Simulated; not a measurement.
**H_i (bond centre, by O) in CaO (Fm-3m), charge 0**

How does the lattice of CaO (Fm-3m) respond to H_i (bond centre, by O) at charge 0, and which states lie at the filling edge? The model is a cell of 54 host atoms with 1 H put in.

Program: an electronic-structure code. Level of theory: plane-wave PAW DFT, r2SCAN; relaxation and single points of a defect supercell. Results are calculated unless marked as measured.

This is a report of a sequence of runs, with most program output left out.

## 1. Starting point

The cell holds 55 atoms: 27 Ca, 27 O and 1 H. Its edges and angles: a = 10.173 Å, b = 10.173 Å, c = 10.173 Å, α = 60.0°, β = 60.0°, γ = 60.0°. It derives from CaO (space group Fm-3m). Nearest the centre at fractional (0.417, 0.583, 0.583): H55 at 0.00 Å, O28 at 1.20 Å, Ca35 at 1.20 Å, Ca51 at 2.68 Å, Ca47 at 2.68 Å, Ca29 at 2.68 Å, Ca33 at 2.68 Å, O16 at 2.68 Å.

As a file:

```xyz
55
Lattice="0.0000 7.1931 7.1931 7.1931 0.0000 7.1931 7.1931 7.1931 0.0000" Properties=species:S:1:pos:R:3 pbc="T T T"
Ca    0.0000    0.0000    0.0000
O     2.3977    2.3977    2.3977
Ca    2.3977    2.3977    0.0000
O     4.7954    4.7954    2.3977
Ca    4.7954    4.7954    0.0000
O     7.1931    7.1931    2.3977
Ca    2.3977    0.0000    2.3977
O     4.7954    2.3977    4.7954
Ca    4.7954    2.3977    2.3977
O     7.1931    4.7954    4.7954
Ca    7.1931    4.7954    2.3977
O     9.5908    7.1931    4.7954
Ca    4.7954    0.0000    4.7954
O     7.1931    2.3977    7.1931
Ca    7.1931    2.3977    4.7954
O     9.5908    4.7954    7.1931
Ca    9.5908    4.7954    4.7954
O    11.9885    7.1931    7.1931
Ca    0.0000    2.3977    2.3977
O     2.3977    4.7954    4.7954
Ca    2.3977    4.7954    2.3977
O     4.7954    7.1931    4.7954
Ca    4.7954    7.1931    2.3977
O     7.1931    9.5908    4.7954
Ca    2.3977    2.3977    4.7954
O     4.7954    4.7954    7.1931
Ca    4.7954    4.7954    4.7954
O     7.1931    7.1931    7.1931
Ca    7.1931    7.1931    4.7954
O     9.5908    9.5908    7.1931
Ca    4.7954    2.3977    7.1931
O     7.1931    4.7954    9.5908
Ca    7.1931    4.7954    7.1931
O     9.5908    7.1931    9.5908
Ca    9.5908    7.1931    7.1931
O    11.9885    9.5908    9.5908
Ca    0.0000    4.7954    4.7954
O     2.3977    7.1931    7.1931
Ca    2.3977    7.1931    4.7954
O     4.7954    9.5908    7.1931
Ca    4.7954    9.5908    4.7954
O     7.1931   11.9885    7.1931
Ca    2.3977    4.7954    7.1931
O     4.7954    7.1931    9.5908
Ca    4.7954    7.1931    7.1931
O     7.1931    9.5908    9.5908
Ca    7.1931    9.5908    7.1931
O     9.5908   11.9885    9.5908
Ca    4.7954    4.7954    9.5908
O     7.1931    7.1931   11.9885
Ca    7.1931    7.1931    9.5908
O     9.5908    9.5908   11.9885
Ca    9.5908    9.5908    9.5908
O    11.9885   11.9885   11.9885
H     8.3919    7.1931    7.1931
```

Known beforehand: the electronic dielectric constant, 3.85, and the static one, 16.67, computed on the host (DFPT, PBEsol, on the r2SCAN cell), and a cell off the functional's own equilibrium shifts the ionic part.

The cell's shortest repeat is 10.2 Å.

The total moment is held at 1 μB.

## 2. Relaxing the atoms, r2SCAN

Each atom starts 0.05 Å or so off its site in a random direction: a symmetric start keeps its symmetry, and would miss off-centre moves and Jahn–Teller distortions. Forces are taken at one point at (¼, ¼, ¼). The electron count is odd, so at least one spin is unpaired; this run locks the moment at 1 μB.

File q0_M1.relax/input.yaml:

```yaml
crystal:
  lattice:
    - [0.0, 2.39769239, 2.39769239]
    - [2.39769239, 0.0, 2.39769239]
    - [2.39769239, 2.39769239, 0.0]
  atoms:
    - { symbol: Ca, position: [0.0, 0.0, 0.0] }
    - { symbol: O, position: [0.5, 0.5, 0.5] }
  supercell: [3, 3, 3]
  defects:
    - { interstitial: { symbol: H, position: [0.416667, 0.583333, 0.583333] } }
basis:
  ecutwfc: 500
  xc_grid: 2
hamiltonian:
  xc: r2scan
  pseudopotentials: { kind: paw, paw: { folder: soft_1 } }
kpoints:
  mp_grid: { grid: [1, 1, 1], shift: [0.25, 0.25, 0.25] }
magnetization:
  spin_polarized: true
  initial_magnetization: 1
  spin_locking: { lock_magnetization: hard }
scf:
  occupations: { method: fixed }
  max_iter: 60
output:
  forces: true
  charged_corrections: { epsilon: 3.85, static_epsilon: 16.67 }
relax:
  f_tol: 0.02
  max_steps: 80
  random_displacement: { amplitude: 0.05, seed: 9170 }
checkpoint:
  write: "../q0_M1.relax.run"
  compress: false
  write_wavefunctions: true
  write_every: 100000
```

Launch:

```bash
> dft run input.yaml --threads 4 --pin off --max-ram 7536MiB --backend cpu --events-out ev --progress --plain --runs-dir out
```

Elapsed: 10 min, on 4 threads of Arm Neoverse V1, shared host; peak memory 3.2 GiB.

The steps of the relaxation:

```tsv
step	energy less that of the first step (eV)	largest force component (eV/Å)
1	0.0000	17.3438
2	-3.3108	10.6817
3	-5.2726	5.2157
4	-6.0286	0.9283
5	-6.3212	0.6638
6	-6.5281	0.6477
7	-6.6566	0.4182
8	-6.7061	0.2080
9	-6.7170	0.2492
10	-6.7599	0.1555
11	-6.7923	0.1684
12	-6.8165	0.1769
13	-6.8523	0.0427
14	-6.8513	0.0589
15	-6.8534	0.0028
```

Relaxation step 14 was tried and not accepted.

The atoms that moved most (Å, from the sites as typed, ahead of the random displacement, the mean shift of all atoms taken out):

```tsv
atom	dx	dy	dz	length
H55	0.004	1.178	-1.173	1.663
O28	-0.042	-0.063	0.063	0.098
O12	0.042	-0.063	-0.020	0.078
O30	0.042	0.019	0.063	0.078
Ca35	0.021	-0.043	0.042	0.064
O24	-0.042	0.019	-0.020	0.050
Ca47	-0.021	-0.002	0.041	0.046
Ca29	-0.019	-0.041	0.003	0.045
```

The largest force component ends at 0.0028 eV/Å, within the tolerance of 0.02 eV/Å. The energy fell by 6.85 eV, counted from the randomly displaced start.

Neighbours of H55 at the end:

```tsv
atom	distance (Å)
Ca35	2.109
Ca47	2.110
Ca25	2.111
Ca29	2.114
O30	2.144
O28	2.149
O12	2.149
O24	2.152
```

## 3. Levels and charges at this geometry

The relaxed structure is kept and the sampling changed to a 2×2×2 shifted mesh. This run also reports how far each state near the gap is spread, and the spin density at the nuclei.

The sampling is now a 2×2×2 shifted mesh.

File q0_M1.point/input.yaml:

```yaml
crystal:
  checkpoint: "../q0_M1.relax.run"
  host: checkpoint
basis:
  ecutwfc: 500
  xc_grid: 2
hamiltonian:
  xc: r2scan
  pseudopotentials: { kind: paw, paw: { folder: soft_1 } }
kpoints:
  mp_grid: { grid: [2, 2, 2], shift: [0.5, 0.5, 0.5] }
magnetization:
  spin_polarized: true
  initial_magnetization: 1
  spin_locking: { lock_magnetization: hard }
scf:
  occupations: { method: fermi_dirac, width: 0.01 }
  max_iter: 60
output:
  forces: true
  eigenvalues: true
  charged_corrections:
    epsilon: 3.85
    static_epsilon: 16.67
    defect_position: [0.416667, 0.583333, 0.583333]
  eigenstates: { localisation: true }
  populations: true
  efg: {}
checkpoint:
  read: "../q0_M1.relax.run"
  write: "../q0_M1.point.run"
  compress: false
  write_wavefunctions: false
  write_every: 100000
```

Elapsed: 4.6 min, on 4 threads; peak memory 5.3 GiB; 17 min of CPU time.

Under r2SCAN at a 2×2×2 shifted mesh the largest force component on this structure is 0.01 eV/Å.

From eigenstates.tsv, first k-point; energies on the run's zero. The participation number counts the atoms that a state is spread over, of 55; bands count from 0.

```tsv
spin	band	energy (eV)	occupation	participation	largest share on	share
down	210	7.050	1.00	26.5	O32	0.05
down	211	7.059	1.00	26.8	O24	0.08
down	212	7.060	1.00	26.8	O12	0.09
down	213	7.204	1.00	30.8	O30	0.04
down	214	7.359	1.00	29.8	O24	0.04
down	215	7.359	1.00	29.8	O12	0.05
down	216	10.059	0.00	5.1	H55	0.40
down	217	12.137	0.00	46.6	Ca9	0.03
down	218	12.138	0.00	46.6	Ca5	0.03
down	219	12.296	0.00	43.5	Ca49	0.04
down	220	12.602	0.00	45.7	Ca25	0.03
up	211	7.030	1.00	25.3	O48	0.07
up	212	7.040	1.00	25.0	O32	0.06
up	213	7.174	1.00	29.4	O4	0.05
up	214	7.331	1.00	29.3	O4	0.04
up	215	7.331	1.00	29.3	O4	0.04
up	216	8.376	1.00	6.2	H55	0.29
up	217	12.134	0.00	46.6	Ca9	0.03
up	218	12.134	0.00	46.6	Ca5	0.03
up	219	12.260	0.00	43.9	Ca49	0.04
up	220	12.597	0.00	45.7	Ca25	0.03
up	221	12.597	0.00	45.7	Ca35	0.03
```

Under r2SCAN at the first k-point of a 2×2×2 shifted mesh, the highest filled state is spin up, spread over 6 of 55 atoms, and the lowest empty one, 1.68 eV above it, is spin down, spread over 5 of 55 atoms.

Löwdin populations of the atoms near the centre, and their excess over far atoms of the same element, which can also hold differences between inequivalent host sites (the log counts sites from 0):

```tsv
atom	distance from the centre (Å)	electrons	excess
Ca35	1.22	8.329	-0.007
O28	1.25	7.318	-0.050
H55	1.66	1.277	-
Ca47	2.68	8.329	-0.007
Ca29	2.69	8.329	-0.007
O34	2.70	7.367	-0.001
Ca51	2.71	8.335	-0.001
O16	2.71	7.367	-0.001
```

The largest moments in the atoms' spheres: H55 0.46, O30 0.11, O28 0.10, O12 0.10, O24 0.10, Ca35 0.00 μB.

Contact couplings A = (2/3) μ0 ge μB gN μN ρs / (2S h), for each element's most abundant magnetic isotope:

```tsv
atom	isotope	distance from the centre (Å)	contact spin density (e/Å³)	A (MHz)
H55	1H	1.66	1.64	1085.7
O30	17O	2.71	0.443	-39.8
O28	17O	1.25	0.436	-39.2
O12	17O	2.72	0.436	-39.1
O24	17O	3.63	0.432	-38.8
Ca47	43Ca	2.68	-0.0697	3.1
Ca25	43Ca	3.60	-0.0696	3.1
Ca29	43Ca	2.69	-0.0696	3.1
Ca35	43Ca	1.22	-0.0693	3.1
Ca7	43Ca	4.93	0.0166	-0.7
```

## 4. A twin run

The first relaxation is repeated from another random start, with a change in its input.

File q0_M1.try0/input.yaml:

```yaml
crystal:
  lattice:
    - [0.0, 2.39769239, 2.39769239]
    - [2.39769239, 0.0, 2.39769239]
    - [2.39769239, 2.39769239, 0.0]
  atoms:
    - { symbol: Ca, position: [0.0, 0.0, 0.0] }
    - { symbol: O, position: [0.5, 0.5, 0.5] }
  supercell: [3, 3, 3]
  defects:
    - { interstitial: { symbol: H, position: [0.416667, 0.583333, 0.583333] } }
basis:
  ecutwfc: 500
  xc_grid: 2
hamiltonian:
  xc: r2scan
  pseudopotentials: { kind: paw, paw: { folder: soft_1 } }
kpoints:
  mp_grid: { grid: [1, 1, 1], shift: [0.25, 0.25, 0.25] }
magnetization:
  spin_polarized: true
  initial_magnetization: 1
scf:
  occupations: { method: fermi_dirac, width: 0.01 }
  max_iter: 60
output:
  forces: true
  charged_corrections:
    epsilon: 3.85
    static_epsilon: 16.67
    defect_position: [0.416667, 0.583333, 0.583333]
relax:
  f_tol: 0.02
  max_steps: 40
  random_displacement: { amplitude: 0.05, seed: 9269 }
```

It took 14 min on 4 threads; peak memory 3 GiB; 54 min of CPU time.

The change under test: free moment. Keys that steer the run, such as step limits, occupations and the start, can differ too, as the input shows.

The steps of the relaxation:

```tsv
step	energy less that of the first step (eV)	largest force component (eV/Å)
1	0.0000	17.3745
2	-2.5991	10.3713
3	-4.4995	2.5683
4	-5.0397	0.5546
5	-5.1404	0.5129
6	-5.2430	0.7324
7	-5.4539	0.7942
8	-5.6906	0.3197
9	-5.7606	0.2675
10	-5.7887	0.1732
11	-5.8155	0.1695
12	-5.8199	0.1809
13	-5.8586	0.2101
14	-5.8884	0.1515
15	-5.9229	0.0573
16	-5.9288	0.0066
17	-5.9288	0.0065
```

The atoms that moved most (Å, from the sites as typed, ahead of the random displacement, the mean shift of all atoms taken out):

```tsv
atom	dx	dy	dz	length
H55	-0.006	-1.175	-1.176	1.663
O28	-0.041	0.063	0.063	0.098
O12	0.042	0.063	-0.020	0.079
O16	0.042	-0.019	0.063	0.078
Ca35	0.021	0.041	0.041	0.062
O10	-0.042	-0.020	-0.020	0.051
Ca29	-0.021	0.043	0.000	0.048
Ca33	-0.021	0.001	0.042	0.047
```

With the change (free moment) the relaxation ends 0.000 eV above the first, level with it.

From the caveats of place-levels on the r2SCAN run of this state at a 2×2×2 shifted mesh, each cut to its opening words:

- charge 0 (1 μB): its alignment with the host at atomic sites is doubtful: the cell is too small to show whether the defect's potential has decayed: take a larger one
- charge 0 (1 μB): flagged: stability check not made

The relaxation ends 108 meV an atom lower than the displaced start, with a largest force component of 0.0065 eV/Å.

## 5. Summary of results

```yaml
charge: 0
total_moment: 1.00 μB, locked in the input
energy_gained_in_the_first_finished_relaxation_of_this_state_as_set_up: 6.85 eV, from the start as set up
largest_displacement_from_the_places_given_at_the_start: 1.66 Å
neighbours_of_h55: Ca 2.11, Ca 2.11, Ca 2.11, Ca 2.11, O 2.14, O 2.15, O 2.15, O 2.15 Å
highest_filled_state_at_the_first_k_point: spin up, spread over 6 of 55 atoms
lowest_empty_state_at_the_first_k_point: 1.68 eV above it, spin down, spread over 5 of 55 atoms
largest_moment_in_an_atom_s_sphere: 0.46 μB on H55
largest_contact_hyperfine_coupling: 1086 MHz (1H, H55)
```

**Reading.** At charge 0 the cell relaxes by 6.85 eV from its start (a figure that depends in part on that start) in its first finished relaxation; after the last one (r2SCAN) atoms stand up to 1.66 Å from the places given at the start; at the first k-point the highest filled state is spread over 6 of 55 atoms and the lowest empty one lies 1.68 eV above it. place-levels (r2SCAN) holds charge 0 at 1 μB, and puts (+1/0) at 3.85 eV (no change of the lowest state) and (0/−1) at 1.98 eV (no change of the lowest state) above the valence top, with a gap of 4.20 eV. The energy fell by 6.853 eV from the randomly displaced start; against the sites as typed, H55 ends farthest off, by 1.66 Å, once the mean shift is taken out. H55 ends 1.66 Å from where it was put, so the defect's name tells the start alone. With the change (free moment) the relaxation ends 0.000 eV above the first, level with it. What this leaves open: r2SCAN makes the gap too small and tends to spread out bound carriers.

[Logs are printed without paths, hosts, clocks, repeated set-up lines and the standing remarks that a program may print on its own settings, such as how far it seeks lower states.]

[Hosts, paths, dates, database ids (printed as entryN), source tags and the programs' standing remarks are cut or masked in the printed files.]

[A defect's name tells the site on which it was built; relaxed atoms can leave that site.]

[For some hosts the program warned that the k-mesh of the response run may be too coarse for force constants and the static dielectric constant; such warnings are not shown here.]
